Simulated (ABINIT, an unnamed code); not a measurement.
# A GW chain in ABINIT: SnS2 (P6_3mc), part 3 of 3

How does a plane-wave GW calculation on SnS2 (P6_3mc) run from the first input to the gap?

ABINIT 10.8.3; PBEsol and many-body steps on it, plane waves. Known limits of the many-body steps: not at the basis limit; no spin-orbit coupling; coarse k mesh.

So far. Step 3 (Bands along the symmetry lines): The gap is 1.316 eV, −0.016 eV from the run before at this level. Step 4 (Empty states on the mesh, 3×3×1 mesh, 765 bands): On this mesh the gap is 1.901 eV. The earlier step found 1.332 eV, so this mesh misses an edge.

## 5. Screening, 3×3×1 mesh, 697 bands, screening to 217.7 eV

The RPA dielectric matrix is built and inverted for each q.

This step: RPA screening on PBEsol, plane waves, norm-conserving pseudopotentials.

Contents of run.abi:

```
acell 3*1.0 Angstrom
rprim 
  3.675846880480 -0.000000000020 0.000000000000
  -1.837923440222 3.183376778928 0.000000000000
  0.000000000000 0.000000000000 12.338948620000
ntypat 2
znucl 50 16
natom 6
typat 1 1 2 2 2 2
xred 
  0.333333333333 0.666666666667 0.625000000000
  0.666666666667 0.333333333333 0.125000000000
  0.666666666667 0.333333333333 0.743404120000
  0.333333333333 0.666666666667 0.243404120000
  0.000000000000 0.000000000000 0.006587810000
  0.000000000000 0.000000000000 0.506587810000
pp_dirpath "pseudos"
pseudos "Sn.upf, S.upf"
ecut 38
ngkpt 3 3 1
nshiftk 1
shiftk 0 0 0
kptopt 1
chksymbreak 0
istwfk *1
occopt 1
irdwfk 1
optdriver 3
nband 697
ecuteps 8
inclvkb 2
awtr 1
symchi 1
indata_prefix "in"
outdata_prefix "out"
tmpdata_prefix "tmp"
```

Started as:

```
> OMP_NUM_THREADS=1 mpirun -n 8 abinit run.abi > log
```

Numbers of over 12 decimals in the logs are rounded to 6 here.

The log of the run:

```text
.Version 10.8.3 of ABINIT. v10.8.2 released Aug 2026.

 Symmetries : space group P6_3 m c (#186); Bravais hP (primitive hexag.)
[... echo of the input left out ...]
== DATASET  1 ==================================================================
-   mpi_nproc: 8, omp_nthreads: 1 (-1 if OMP is not activated)

--- !DatasetInfo
iteration_state: {dtset: 1, }
dimensions: {natom: 6, nkpt: 3, mband: 697, nsppol: 1, nspinor: 1, nspden: 1, mpw: 11033, }
cutoff_energies: {ecut:  38.0, pawecutdg:  -1.0, }
electrons: {nelect:   6.80000000E+01, charge:   0.00000000E+00, occopt:   1.00000000E+00, tsmear:   1.00000000E-02, }

 SCREENING: Calculation of the susceptibility and dielectric matrices

 Based on a program developped by R.W. Godby, V. Olevano, G. Onida, and L. Reining.
 Incorporated in ABINIT by V. Olevano, G.-M. Rignanese, and M. Torrent.
.Using double precision arithmetic ; gwpc =  8

[... cell and pseudopotentials left out ...]
--------------------------------------------------------------------------------

 ==== K-mesh for the wavefunctions ====
 Number of points in the irreducible wedge :     3
[... list of points left out ...]
 Together with 12 symmetry operations and time-reversal symmetry
 yields     9 points in the full Brillouin Zone.

 ==== Q-mesh for the screening function ====
 Number of points in the irreducible wedge :     3
[... list of points left out ...]
 Together with 12 symmetry operations and time-reversal symmetry
 yields     9 points in the full Brillouin Zone.

 setmesh: FFT mesh size selected  =    25x   25x   96
          total number of points  =        60000

 vcoul_init : cutoff-mode = AUXILIARY_FUNCTION
 q-points for optical limit:   1
     1)      0.000010    0.000020    0.000030

- screening: taking advantage of time-reversal symmetry
- Maximum band index for partially occupied states nbvw = 34
- Remaining bands to be divided among processors   nbcw = 663
- Number of bands treated by each node ~82

 Number of electrons calculated from density =   68.0000; Expected =   68.0000
 average of density, n =  0.069789
 r_s =    1.5067
 omega_plasma =   25.4830 [eV]

 calculating chi0 at frequencies [eV] :
  1    0.000000E+00    0.000000E+00
  2    0.000000E+00    2.548296E+01

--------------------------------------------------------------------------------
  q-point number  1        q = ( 0.000000, 0.000000, 0.000000) [r.l.u.]
--------------------------------------------------------------------------------
[... chi0 elements left out ...]
 For q-point:  0.000010 0.000020 0.000030
  dielectric constant =  12.3553
  dielectric constant without local fields =  13.9466

  Average fulfillment of the sum rule on Im[epsilon] for q-point    1 :     88.96  [%]
[... wings left out ...]
  q-point number  2        q = ( 0.333333, 0.000000, 0.000000) [r.l.u.]
--------------------------------------------------------------------------------
[... chi0 elements left out ...]
  Average fulfillment of the sum rule on Im[epsilon] for q-point    2 :     88.24  [%]

 [... 1 further q-points ...]
```

Numbers from this step:

```
ε∞ with local fields, on this mesh, along the program's q direction : 12.36
the same without local fields                                       : 13.95
plasma frequency                                                    : 25.48 eV
plane waves in the screening matrix                                 : 1091
```

Local fields lower ε∞ by 11 %. On a Γ-centred mesh this coarse the value itself is usually too large, while a short band sum pulls it down.

## 6. Self-energy, 3×3×1 mesh, 697 bands, screening to 217.7 eV

The self-energy is evaluated for the states that the input lists, and the levels follow from it, in one-shot runs by the linearised quasiparticle equation.

This step: G0W0 on PBEsol, plane waves, norm-conserving pseudopotentials.

Edit run.abi of step 5 so:

```diff
@@ -27,8 +27,17 @@
 irdwfk 1
-optdriver 3
+optdriver 4
 nband 697
+gwcalctyp 0
+ecutsigx 38
+symsigma 1
+nkptgw 2
+kptgw 
+  0.0000000000 0.0000000000 0.0000000000
+  0.3333333333 0.0000000000 0.0000000000
+bdgw 
+  32 36
+  33 36
 ecuteps 8
-inclvkb 2
-awtr 1
-symchi 1
+irdscr 1
+ppmodel 1
 indata_prefix "in"
```

The log of the run:

```text
.Version 10.8.3 of ABINIT. v10.8.2 released Aug 2026.

 Symmetries : space group P6_3 m c (#186); Bravais hP (primitive hexag.)
[... echo of the input left out ...]
== DATASET  1 ==================================================================
-   mpi_nproc: 8, omp_nthreads: 1 (-1 if OMP is not activated)

--- !DatasetInfo
iteration_state: {dtset: 1, }
dimensions: {natom: 6, nkpt: 3, mband: 697, nsppol: 1, nspinor: 1, nspden: 1, mpw: 11033, }
cutoff_energies: {ecut:  38.0, pawecutdg:  -1.0, }
electrons: {nelect:   6.80000000E+01, charge:   0.00000000E+00, occopt:   1.00000000E+00, tsmear:   1.00000000E-02, }

 SIGMA: Calculation of the GW corrections

 Based on a program developped by R.W. Godby, V. Olevano, G. Onida, and L. Reining.
 Incorporated in ABINIT by V. Olevano, G.-M. Rignanese, and M. Torrent.
.Using double precision arithmetic ; gwpc =  8

[... cell and pseudopotentials left out ...]
--------------------------------------------------------------------------------

 ==== K-mesh for the wavefunctions ====
 Number of points in the irreducible wedge :     3
[... list of points left out ...]
 Together with 12 symmetry operations and time-reversal symmetry
 yields     9 points in the full Brillouin Zone.

 ==== Q-mesh for screening function ====
 Number of points in the irreducible wedge :     3
[... list of points left out ...]
 Together with 12 symmetry operations and time-reversal symmetry
 yields     9 points in the full Brillouin Zone.

 vcoul_init : cutoff-mode = AUXILIARY_FUNCTION
 q-points for optical limit:   1
     1)      0.000010    0.000020    0.000030
 setmesh: FFT mesh size selected  =    45x   45x  144
          total number of points  =       291600

 Number of electrons calculated from density =   68.0000; Expected =   68.0000
 average of density, n =  0.069789
 r_s =    1.5067
 omega_plasma =   25.4830 [eV]

 === KS Band Gaps ===
  >>>> For spin  1
   Minimum direct gap =   1.9581 [eV], located at k-point      :   0.0000  0.0000  0.0000
   Fundamental gap    =   1.9007 [eV], Top of valence bands at :   0.0000  0.0000  0.0000
                                       Bottom of conduction at :   0.3333  0.0000  0.0000
 SIGMA fundamental parameters:
 PLASMON POLE MODEL  1
 number of plane-waves for SigmaX                11033
 number of plane-waves for SigmaC and W           1091
 number of plane-waves for wavefunctions         11033
 number of bands                                   697
 number of independent spin polarizations            1
 number of spinorial components                      1
 number of k-points in IBZ                           3
 number of q-points in IBZ                           3
 number of symmetry operations                      12
 number of k-points in BZ                            9
 number of q-points in BZ                            9
 number of frequencies for dSigma/dE                 9
 frequency step for dSigma/dE [eV]                0.25
 number of omega for Sigma on real axis              0
 max omega for Sigma on real axis  [eV]           0.00
 zcut for avoiding poles [eV]                     0.10

 EPSILON^-1 parameters (SCR file):
 dimension of the eps^-1 matrix on file           1091
 dimension of the eps^-1 matrix used              1091
 number of plane-waves for wavefunctions         11033
 number of bands                                   697
 number of q-points in IBZ                           3
 number of frequencies                               2
 number of real frequencies                          1
 number of imag frequencies                          1

 matrix elements of self-energy operator (all in [eV])

 Perturbative Calculation

--- !SelfEnergy_ee
iteration_state: {dtset: 1, }
kpoint     : [   0.000,    0.000,    0.000, ]
spin       : 1
KS_gap     :    1.958
QP_gap     :    3.038
Delta_QP_KS:    1.080
data: !SigmaeeData |
     Band     E0 <VxcDFT>   SigX SigC(E0)      Z dSigC/dE  Sig(E)    E-E0       E
       32   3.733 -13.600 -16.567   1.851   0.764  -0.308 -14.452  -0.852   2.881
       33   3.733 -13.600 -16.567   1.851   0.764  -0.308 -14.452  -0.852   2.881
       34   3.833 -13.191 -16.329   1.942   0.762  -0.313 -14.102  -0.911   2.922
       35   5.791 -12.841  -8.712  -3.915   0.791  -0.265 -12.671   0.169   5.960
       36   6.769 -13.733  -9.378  -4.063   0.785  -0.273 -13.504   0.229   6.998

--- !SelfEnergy_ee
iteration_state: {dtset: 1, }
kpoint     : [   0.333,    0.000,    0.000, ]
spin       : 1
KS_gap     :    1.982
QP_gap     :    3.040
Delta_QP_KS:    1.059
data: !SigmaeeData |
     Band     E0 <VxcDFT>   SigX SigC(E0)      Z dSigC/dE  Sig(E)    E-E0       E
       33   3.705 -13.124 -16.233   1.928   0.763  -0.311 -14.025  -0.901   2.804
       34   3.752 -13.474 -16.427   1.827   0.763  -0.310 -14.334  -0.860   2.892
       35   5.733 -12.635  -8.694  -3.689   0.788  -0.268 -12.436   0.199   5.932
       36   5.996 -12.763  -8.698  -3.795   0.788  -0.270 -12.551   0.213   6.208

== END DATASET(S) ==============================================================
================================================================================

 -outvars: echo values of variables after computation  --------
           etotal      0.0000000000E+00
            nband         697
             nkpt           3
          spgroup         186
 [... the other variables as echoed above ...]

 Calculation completed.
```

This step gave:

* G0W0 gap on the points computed: 3.010 eV
* starting gap on the mesh: 1.901 eV
* k of the valence top: 0, 0, 0
* k of the conduction bottom: 0.3333, 0, 0
* Z at the valence top: 0.762
* Z at the conduction bottom: 0.788
* least direct G0W0 gap on the computed points: 3.038 eV

The gap on the mesh goes from 1.90 eV to 3.01 eV, a correction of +1.11 eV. The start differs from the 1.33 eV found before because the two sample other k points.

Limits: finite bands, cutoff and mesh; no spin-orbit coupling; coarse k mesh. v1 is the top filled band, c1 the lowest empty one. The levels before and after the correction (eV, zero at the valence-band top of each column):

```csv
,conduction bottom,valence top
Kohn-Sham,1.90,0.00
G0W0,3.01,0.00
```

```csv
,level,energy (eV)
Kohn-Sham,Γ v3-v2,-0.099
Kohn-Sham,Γ v1,0.000
Kohn-Sham,Γ c1,1.958
Kohn-Sham,Γ c2,2.936
Kohn-Sham,(0.333 0 0) v2,-0.128
Kohn-Sham,(0.333 0 0) v1,-0.081
Kohn-Sham,(0.333 0 0) c1,1.901
Kohn-Sham,(0.333 0 0) c2,2.163
G0W0,Γ v3-v2,-0.041
G0W0,Γ v1,0.000
G0W0,Γ c1,3.038
G0W0,Γ c2,4.076
G0W0,(0.333 0 0) v2,-0.118
G0W0,(0.333 0 0) v1,-0.030
G0W0,(0.333 0 0) c1,3.010
G0W0,(0.333 0 0) c2,3.286
```

## 8. Results

```json
{
  "PBEsol gap": "1.32 eV, indirect",
  "G0W0 gap on the mesh": "3.01 eV",
  "G0W0 gap over the zone (rigid shift)": "2.43 eV",
  "GW settings": "3×3×1 mesh, 697 bands, screening to 217.7 eV, Godby-Needs plasmon pole",
  "known limits": "not at the basis limit; no spin-orbit coupling; coarse k mesh"
}
```

In words: G0W0 moves the gap on the mesh from 1.90 eV to 3.01 eV (+1.11 eV), with Z of 0.76 and 0.79 at the edges. The mesh misses the band edges by 0.58 eV in all; a rigid shift gives 2.43 eV for the zone. Local fields lower the RPA ε∞ on this mesh from 13.95 to 12.36; a Γ-centred mesh this coarse tends to raise both, most where the direct gap is narrow, while a short band sum lowers them. Only 2 of the mesh's irreducible points were corrected, so a valley elsewhere could overtake. The dearest step here is «empty states on the mesh». Bands and cutoff are finite, so the gap is not at the basis limit. The miss can reach some tenths of an eV and take either sign; the mesh is an error of its own. In the G0W0 run levels were corrected at 2 k points alone, so a gap called «on the mesh» is the least over those, and an edge elsewhere would be missed. A denser mesh or path gives a starting gap of 1.32 eV: the GW mesh misses a band edge, so its gaps are not the fundamental one. The 3×3×1 mesh is coarse for this cell, which bears on the long-range parts of exchange and screening. The many-body steps are scalar-relativistic: spin-orbit coupling is not in them.

[Paths, hosts, dates, memory and timing lines, banners, echoed tables and standing remarks are left out of the program output.]

[Logs are printed without paths, hosts, clocks, repeated set-up lines and the standing remarks that a program may print on its own settings, such as how far it seeks lower states.]

[Runs of the session that timed out or met a known fault of the program may be left out.]

[Hosts, paths, dates, database ids (printed as entryN), source tags and the programs' standing remarks are cut or masked in the printed files.]

[G0W0 gaps are taken among the corrected bands and points alone; a level outside them can change the order at an edge.]

[Where the unnamed code stands beside ABINIT at settings called matched, ABINIT's density can come from a denser mesh and the files from another edition; pairs whose starting gaps differed by over 0.03 eV were left out, so agreement reads better than it is.]
